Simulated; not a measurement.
# N_H in MgH2 (Pbcn), charge 0, part 2 of 2

One charge state (0) of a substitutional impurity in MgH2 (Pbcn), run in a cell of 96 host atoms with 1 H taken out and 1 N put in.

Plane-wave PAW DFT, LDA; relaxation and single points of a defect supercell.

So far. Step 2 (Geometry, LDA): Among the atoms that came to bonding distance: H33–N68 1.06 Å (from 2.75).

**3. Single point**

Level of this step: plane-wave PAW DFT, LDA; single point of a neutral defect supercell on the structure relaxed with LDA.

This run also reports how far each state near the gap is spread, and the spin density at the nuclei.

Contents of q0_M2.point/input.yaml:

```yaml
crystal:
  checkpoint: "../q0_M2.relax.run"
  host: checkpoint
basis:
  ecutwfc: 420
  xc_grid: 2
hamiltonian:
  xc: lda
kpoints:
  mp_grid: { grid: [1, 1, 1], shift: [0.25, 0.25, 0.25] }
magnetization:
  spin_polarized: true
  initial_magnetization: 2
  spin_locking: { lock_magnetization: hard }
scf:
  occupations: { method: fixed }
  max_iter: 100
output:
  forces: true
  eigenvalues: true
  charged_corrections:
    epsilon: [4.33, 4.44, 4.44]
    static_epsilon: [11.73, 11.23, 11.76]
    defect_position: [0.636154, 0.445534, 0.540094]
  eigenstates: { localisation: true }
  populations: true
  efg: {}
  band_densities: [{ bands: [v1, v1] }, { bands: [c1, c1] }]
  write_density: true
  write_potential: true
  volumetric_format: npy
checkpoint:
  write: "../q0_M2.point.run"
  compress: false
  write_wavefunctions: false
  write_every: 100000
```

Started as:

```bash
$ dft run input.yaml --threads 4 --pin off --max-ram 6594MiB --backend cpu --events-out ev --progress --plain --runs-dir out
```

Numbers of over 12 decimals in the logs are rounded to 6 here.

Output:

```text
[...]
crystal.checkpoint: the structure is that of <dir>, a `relax` run, at its step 21: its result, under lda at a charge of 0 e; 96 atoms read, 1 with a starting moment; this run starts in the magnetic order that was found there; [...]
[...]
Crystal: 96 atoms, lattice volume = 914.455 Å³
Basis set: ecut = 420 eV, 17855 PW (Γ), exchange–correlation on 120×144×144 points (8 copies of the dense FFT grid, shifted against one another)
Bands: 291, of which v1, the nominal top of the filled ones, is band 194 counted from 1 (193 counted from 0)
Symmetry: 1 space group operations
[...]
k-points: 1
[...]
Starting moments: Σ|m| = 2 μB on 1 of 96 sites
[...]
SCF iter   1: F=—  HF=-62248.187509 eV  |F-HF|=—  |Δ(HF+E_count)|=         —  Δρ=4.20e-2 (↑4.20e-2 ↓4.02e-2)  dr2=5.98e1  dr2_m=6.00e-1  M=2.000 μB ∫|m|=2.123 μB  β_m=0.30  ethr=3.10e-3  ⟨swp⟩=5.0  Hψ=1824  notcnv=0  defer=184
[...]
SCF iter  10: F=-62226.879992 eV  HF=-62226.879992 eV  |F-HF|=4.12e-9  |Δ(HF+E_count)|=   3.83e-9  Δρ=5.69e-7 (↑5.69e-7 ↓5.43e-7)  dr2=9.83e-9  dr2_m=8.24e-10  M=2.000 μB ∫|m|=2.037 μB  ethr=2.58e-11  ⟨swp⟩=22.5  Hψ=5077  notcnv=0
SCF 1 converged in 10 iterations: F = -62226.879992 eV  dr2 = 9.83e-9
[...]
SCF converged after 10 iterations
[...]
Magnetization: 2.0000 μB (195.0000 up, 193.0000 down)
Absolute magnetization: 2.0362 μB (∫|ρ↑−ρ↓|, with the PAW one-centre terms)
[...]
Per-site moments (μB) at R_I (Å): [(0.010473, 0.765512), (0.000218884, 0.769235), (0.00048846, 0.777705), [... 93 left out ...]
Free energy (F): -62226.879992 eV
[...]
Internal energy: -62226.879992 eV  (E = F + TS)
E sigma→0 (E₀):  -62226.879992 eV
Fermi energy:    3.903200 (↑ 4.797848, ↓ 2.551715) eV
[...]
--- Forces (eV/Å), atoms counted from 1 ---
  atom   1  Mg    -0.00005148     0.00114164    -0.00070118
  atom   2  Mg     0.00012712    -0.00021708     0.00040320
  [... 30 atoms left out ...]
  atom  33  H     -0.00655483     0.00419446    -0.00534975
  [... 15 atoms left out ...]
  atom  49  Mg     0.00068263     0.00084339     0.00016948
  [... 5 atoms left out ...]
  atom  55  H     -0.00104878     0.00002568     0.00022126
  [... 6 atoms left out ...]
  atom  62  Mg    -0.00103548     0.00111303     0.00052045
  [... 2 atoms left out ...]
  atom  65  H     -0.00016828     0.00026876     0.00009621
  [... 2 atoms left out ...]
  atom  68  N      0.00574317    -0.00643166     0.00837452
  [... 1 atom left out ...]
  atom  70  H      0.00050434    -0.00106065    -0.00043485
  [... 10 atoms left out ...]
  atom  81  H     -0.00121106     0.00003312     0.00083856
  [... 5 atoms left out ...]
  atom  87  Mg     0.00116209    -0.00011273    -0.00391396
  [... 6 atoms left out ...]
  atom  94  H     -0.00069579     0.00104675    -0.00072473
  [... 2 atoms left out ...]
  max |Σ_I F_I| component: 2.46e-5 eV/Å
--- PAW observables at the nuclei: V_zz in 10²¹ V/m², potentials from the cell's mean, atoms counted from 1 ---
  [... 64 lines on atoms farther from the defect left out ...]
  atom  33  H  V_zz =    +2.655405   η = 0.1347   by run symmetry: allowed
            electrostatic potential = -35.767931 V   contact ρ = 2.864469 e/Å³   contact ρ_s (e/Å³): all electrons -0.044468, valence -0.044511
  [... 30 lines on atoms farther from the defect left out ...]
  atom  49  Mg V_zz =    -1.450449   η = 0.2110   by run symmetry: allowed
[...]
atom  55  H  V_zz =    -0.480029   η = 0.6415   by run symmetry: allowed
[...]
atom  62  Mg V_zz =    -1.405807   η = 0.1663   by run symmetry: allowed
[...]
atom  65  H  V_zz =    -0.570179   η = 0.6439   by run symmetry: allowed
[...]
atom  68  N  V_zz =    -6.962181   η = 0.3886   by run symmetry: allowed
[...]
atom  70  H  V_zz =    -0.540659   η = 0.6638   by run symmetry: allowed
[...]
atom  81  H  V_zz =    -0.511882   η = 0.8935   by run symmetry: allowed
[...]
atom  87  Mg V_zz =    -1.575044   η = 0.3441   by run symmetry: allowed
[...]
atom  94  H  V_zz =    -0.482962   η = 0.5328   by run symmetry: allowed
[...]
--- Band table (eV) ---
[...]
--- Löwdin populations: 96 sites ---
  site symbol       q [e]    m [muB]
     0     Mg      8.6512     0.0690
     1     Mg      8.5799     0.0005
  [... 30 atoms left out ...]
    32      H      0.8997     0.0735
  [... 15 atoms left out ...]
    48     Mg      8.5585    -0.0003
  [... 5 atoms left out ...]
    54      H      1.6565     0.0047
  [... 6 atoms left out ...]
    61     Mg      8.5535    -0.0037
  [... 2 atoms left out ...]
    64      H      1.6617     0.0030
  [... 2 atoms left out ...]
    67      N      6.2708     0.6599
  [... 1 atom left out ...]
    69      H      1.6573     0.0005
  [... 10 atoms left out ...]
    80      H      1.6585     0.0045
  [... 5 atoms left out ...]
    86     Mg      8.5558    -0.0046
  [... 6 atoms left out ...]
    93      H      1.5247     0.2134
  [... 2 atoms left out ...]
  spilling = 0.008393 (of n_electrons = 388.000000)
--- Band densities, each state counted as filled ---
  window                                       electrons  max residual (eV)  cut levels
  bands: [v1, v1]                    1.000000 + 1.000000             4.7e-4           0
  bands: [c1, c1]                    1.000000 + 1.000000             9.5e-5           0
```

It took 43 s on 4 threads of Arm Neoverse V2, shared host; peak memory 2.6 GiB.

In the SCF lines HF is the Harris–Foulkes energy and dr2 the Hartree energy of the density residual, in eV; the loop may stop once dr2 is under the threshold and the program's other checks hold. Hψ counts applications of the Hamiltonian.

States next to the filling edge at the first k-point, on the run's own zero (eigenstates.tsv). The participation number counts the atoms that a state is spread over, of 96; bands count from 0.

```tsv
spin	band	energy (eV)	occupation	participation	largest share on	share
down	187	2.019	1.00	42.0	H89	0.06
down	188	2.103	1.00	55.5	H54	0.04
down	189	2.187	1.00	48.4	H82	0.05
down	190	2.207	1.00	49.2	H58	0.04
down	191	2.284	1.00	51.3	H7	0.05
down	192	2.552	1.00	8.5	N68	0.30
down	193	3.009	0.00	5.1	N68	0.40
down	194	5.483	0.00	16.5	H33	0.16
down	195	6.374	0.00	84.5	H32	0.02
down	196	6.526	0.00	87.9	Mg1	0.02
down	197	6.681	0.00	86.7	H60	0.02
up	189	2.143	1.00	49.4	H43	0.04
up	190	2.176	1.00	46.5	H58	0.04
up	191	2.246	1.00	47.9	H7	0.05
up	192	2.330	1.00	16.8	N68	0.20
up	193	2.429	1.00	18.1	N68	0.18
up	194	4.798	1.00	13.6	H33	0.18
up	195	6.343	0.00	86.6	H32	0.02
up	196	6.492	0.00	87.9	Mg1	0.02
up	197	6.641	0.00	87.5	H95	0.02
up	198	6.823	0.00	85.9	H91	0.02
up	199	6.918	0.00	84.3	H5	0.02
```

Under LDA at one point at (¼, ¼, ¼), the highest filled state is spin up, spread over 14 of 96 atoms, and the lowest empty one, 1.79 eV below it, is spin down, spread over 5 of 96 atoms.

Valence electrons by atom (Löwdin), nearest atoms first, with the excess over far atoms of the same element, which can also hold differences between inequivalent host sites (the log counts sites from 0):

```tsv
atom	distance from the centre (Å)	electrons	excess
N68	0.57	6.271	-
H33	1.57	0.900	-0.763
Mg62	1.91	8.553	-0.028
Mg49	1.93	8.559	-0.023
Mg87	1.97	8.556	-0.026
H81	2.50	1.658	-0.004
H65	2.59	1.662	-0.001
H70	2.65	1.657	-0.005
```

The largest moments in the atoms' spheres: N68 0.18, H94 0.15, H7 0.04, H31 0.03, H90 0.02, H20 0.02 μB.

Contact couplings A = (2/3) μ0 ge μB gN μN ρs / (2S h), for each element's most abundant magnetic isotope:

```tsv
atom	isotope	distance from the centre (Å)	contact spin density (e/Å³)	A (MHz)
H94	1H	2.71	0.496	164.3
H7	1H	2.82	0.115	38.2
H31	1H	4.40	0.0792	26.2
Mg39	25Mg	3.86	1.09	-22.1
H90	1H	4.47	0.0650	21.5
N68	14N	0.57	0.792	19.0
Mg76	25Mg	2.97	0.901	-18.3
H20	1H	4.39	0.0457	15.2
H33	1H	1.57	-0.0445	-14.7
H79	1H	4.44	0.0367	12.1
```

Spin density in the ac plane at fractional y = 0.447, through the centre, with atoms of Mg and H and N within 0.45 Å of it.

Values in e/Å³, 13 rows by 16 columns, each cell a mean:
```
0.00 0.00 0.00 0.00 0.00 0.00 0.00 0.00 0.00 0.00 0.00 0.00 0.00 0.00 0.00 0.00
0.00 0.00 0.00 0.00 0.00 0.00 0.00 0.00 0.00 0.00 0.00 0.00 0.00 0.00 0.00 0.00
0.00 0.00 0.00 0.00 0.00 0.00 0.00 0.00 0.00 0.00 0.00 0.00 0.00 0.00 0.00 0.00
0.00 0.00 0.00 0.00 0.00 0.00 0.00 0.00 0.00 0.00 0.00 0.00 0.00 0.00 0.00 0.00
0.00 0.01 0.00 0.00 0.00 0.00 0.00 0.00 0.00 0.00 0.00 0.00 0.00 0.00 0.00 0.00
0.01 0.02 0.01 0.00 0.01 0.01 0.01 0.00 0.03 0.09 0.04 0.01 0.00 0.00 0.00 0.00
0.00 0.01 0.00 0.00 0.02 0.03 0.02 0.01 0.13 0.43 0.11 0.01 0.00 0.00 0.00 0.00
0.00 0.00 0.00 0.00 0.01 0.03 0.02 0.01 0.02 0.04 0.02 0.00 0.00 0.00 0.00 0.00
0.00 0.00 0.00 0.00 0.00 0.01 0.01 0.00 0.00 0.00 0.00 0.00 0.00 0.00 0.00 0.00
0.00 0.00 0.00 0.00 0.00 0.00 0.00 0.00 0.00 0.00 0.00 0.00 0.00 0.00 0.00 0.00
0.00 0.00 0.00 0.00 0.00 0.01 0.01 0.00 0.00 0.00 0.00 0.00 0.00 0.00 0.00 0.00
0.00 0.00 0.00 0.00 0.00 0.00 0.00 0.00 0.00 0.00 0.00 0.00 0.00 0.00 0.00 0.00
0.00 0.00 0.00 0.00 0.00 0.00 0.00 0.00 0.00 0.00 0.01 0.00 0.00 0.00 0.00 0.00
```
Columns run along a (8.8 Å), rows up along c (9.7 Å). Atoms in or near the plane, at fractional coordinates: Mg at (0.24, 0.37), H at (0.37, 0.22), H at (0.13, 0.04), Mg at (0.25, 0.88), H at (0.36, 0.71), H at (0.13, 0.54), Mg at (0.74, 0.37), H at (0.87, 0.21), H at (0.64, 0.04), Mg at (0.75, 0.88), H at (0.86, 0.71), N at (0.59, 0.52).

Electrostatic potential energy in the ac plane at fractional y = 0.447, through the centre, with atoms of Mg and H and N within 0.45 Å of it. With pseudopotentials it is smooth inside the atoms' cores, unlike the true potential.

Ten even steps from '0' (-41 eV) to '9' (8 eV), each cell a mean:
```
9999887889999999888889999
9998742479999999863368999
9998600168999999730037999
9998620278999999840048999
9999876789999999876678999
9999988877999999998887899
9999999831899999999971499
9999999975899999999984699
9999999999999999999999999
9988899999999888999999999
9961599999998733799999999
9974699999998500599999999
9999887889999855788889999
9998743579999999863368999
9998500268999999720037999
9998610378999999720048999
9999866789999999864478999
9999988886899999988888899
9999999950699999999982389
9999999986899999999985589
9999999999998899999999999
9998899999998998899999999
9961499999999994279999999
9984699999999995389999999
```
Columns run along a (8.8 Å; values clipped at the 3rd and 97th percentile), rows up along c (9.7 Å). Atoms in or near the plane, at fractional coordinates: Mg at (0.24, 0.37), H at (0.37, 0.22), H at (0.13, 0.04), Mg at (0.25, 0.88), H at (0.36, 0.71), H at (0.13, 0.54), Mg at (0.74, 0.37), H at (0.87, 0.21), H at (0.64, 0.04), Mg at (0.75, 0.88), H at (0.86, 0.71), N at (0.59, 0.52).

Valence density in the ac plane at fractional y = 0.447, through the centre, with atoms of Mg and H and N within 0.45 Å of it. It is the smooth field of the valence electrons, not physical close to the nuclei.

Values in units of 1e0 e/Å³, 13 rows by 16 columns, each cell a mean:
```
0.1 0.1 0.2 0.5 0.7 0.1 0.1 0.0 0.1 0.1 0.2 0.5 0.6 0.1 0.1 0.0
0.0 0.1 0.2 4.1 6.1 0.3 0.1 0.0 0.0 0.1 0.1 3.6 6.3 0.5 0.1 0.0
0.0 0.1 0.1 0.4 0.6 0.3 0.2 0.1 0.0 0.1 0.1 0.4 0.6 0.3 0.2 0.1
0.1 0.1 0.1 0.1 0.2 1.0 0.7 0.2 0.1 0.1 0.1 0.1 0.2 0.9 0.8 0.2
0.1 0.1 0.1 0.1 0.1 0.3 0.3 0.1 0.1 0.2 0.1 0.1 0.1 0.3 0.3 0.1
0.1 0.5 0.9 0.3 0.1 0.1 0.1 0.2 0.7 1.6 0.9 0.2 0.1 0.1 0.1 0.1
0.1 0.3 0.6 0.3 0.1 0.1 0.1 0.2 0.8 2.0 1.3 0.3 0.1 0.1 0.1 0.1
0.0 0.1 0.2 2.4 2.9 0.2 0.1 0.1 0.2 0.3 0.4 3.8 4.7 0.3 0.1 0.0
0.0 0.1 0.2 2.4 2.9 0.2 0.1 0.1 0.0 0.1 0.2 5.4 6.7 0.4 0.1 0.0
0.1 0.1 0.1 0.1 0.2 0.6 0.6 0.2 0.1 0.1 0.1 0.1 0.2 0.5 0.4 0.1
0.1 0.1 0.1 0.1 0.2 0.6 0.6 0.2 0.1 0.1 0.1 0.1 0.2 0.7 0.8 0.2
0.1 0.3 0.4 0.2 0.1 0.1 0.1 0.1 0.1 0.2 0.3 0.2 0.1 0.1 0.1 0.1
0.1 0.5 1.0 0.3 0.1 0.1 0.1 0.1 0.1 0.5 1.1 0.4 0.1 0.1 0.1 0.1
```
Columns run along a (8.8 Å), rows up along c (9.7 Å). Atoms in or near the plane, at fractional coordinates: Mg at (0.24, 0.37), H at (0.37, 0.22), H at (0.13, 0.04), Mg at (0.25, 0.88), H at (0.36, 0.71), H at (0.13, 0.54), Mg at (0.74, 0.37), H at (0.87, 0.21), H at (0.64, 0.04), Mg at (0.75, 0.88), H at (0.86, 0.71), N at (0.59, 0.52).

From the caveats of place-levels on the LDA run of this state at one point at (¼, ¼, ¼), each cut to its opening words:

- charge 0 (2 μB): it set out from the moments of a save, which an earlier run chose
- charge 0 (2 μB): its moments are held at its close (magnetization.spin_locking), by a field of 0.895 eV a Bohr magneton, and its energy and levels are of the state that this [...]

**4. Outcome**

- charge: 0
- total moment: 2.00 μB, locked in the input
- energy over the lowest state of this charge, uncorrected: 2.74 eV
- energy gained in the first finished relaxation of this state as set up: 2.74 eV, from the randomly displaced start
- largest displacement from the ideal sites: 1.20 Å
- neighbours of N68: H 1.06, Mg 2.06, Mg 2.08, Mg 2.08, H 2.37, Mg 2.45 Å
- move of N68 off its site: 0.56 Å
- highest filled state at the first k-point: spin up, spread over 14 of 96 atoms
- lowest empty state at the first k-point: 1.79 eV below it, spin down, spread over 5 of 96 atoms
- largest contact hyperfine coupling: 164 MHz (1H, H94)

What this shows: At charge 0 the cell relaxes by 2.74 eV from its start (a figure that depends in part on that start) in its first finished relaxation; after the last one (LDA) atoms stand up to 1.20 Å from the ideal sites; at the first k-point the highest filled state is spread over 14 of 96 atoms and the lowest empty one lies 1.79 eV below it. place-levels (LDA) holds charge 0 at 0 μB (lowest) and 2 μB (2.74 eV over the lowest), and puts (0/−1) at 3.24 eV (no change of the lowest state) above the valence top, with a gap of 3.32 eV. Another run of this charge, with another spin or start, lies 2.74 eV lower under LDA at one point at (¼, ¼, ¼), so this is not the ground state. The energy fell by 2.743 eV from the randomly displaced start; against the sites as typed, H33 ends farthest off, by 1.20 Å, once the mean shift is taken out. Keep in mind: one k-point off the zone centre stands for the whole zone; the images are only 8.8 Å apart; LDA makes the gap too small and tends to spread out bound carriers.

[Logs are printed without paths, hosts, clocks, repeated set-up lines and the standing remarks that a program may print on its own settings, such as how far it seeks lower states.]

[Hosts, paths, dates, database ids (printed as entryN), source tags and the programs' standing remarks are cut or masked in the printed files.]

[A defect's name tells the site on which it was built; relaxed atoms can leave that site.]

[For some hosts the program warned that the k-mesh of the response run may be too coarse for force constants and the static dielectric constant; such warnings are not shown here.]
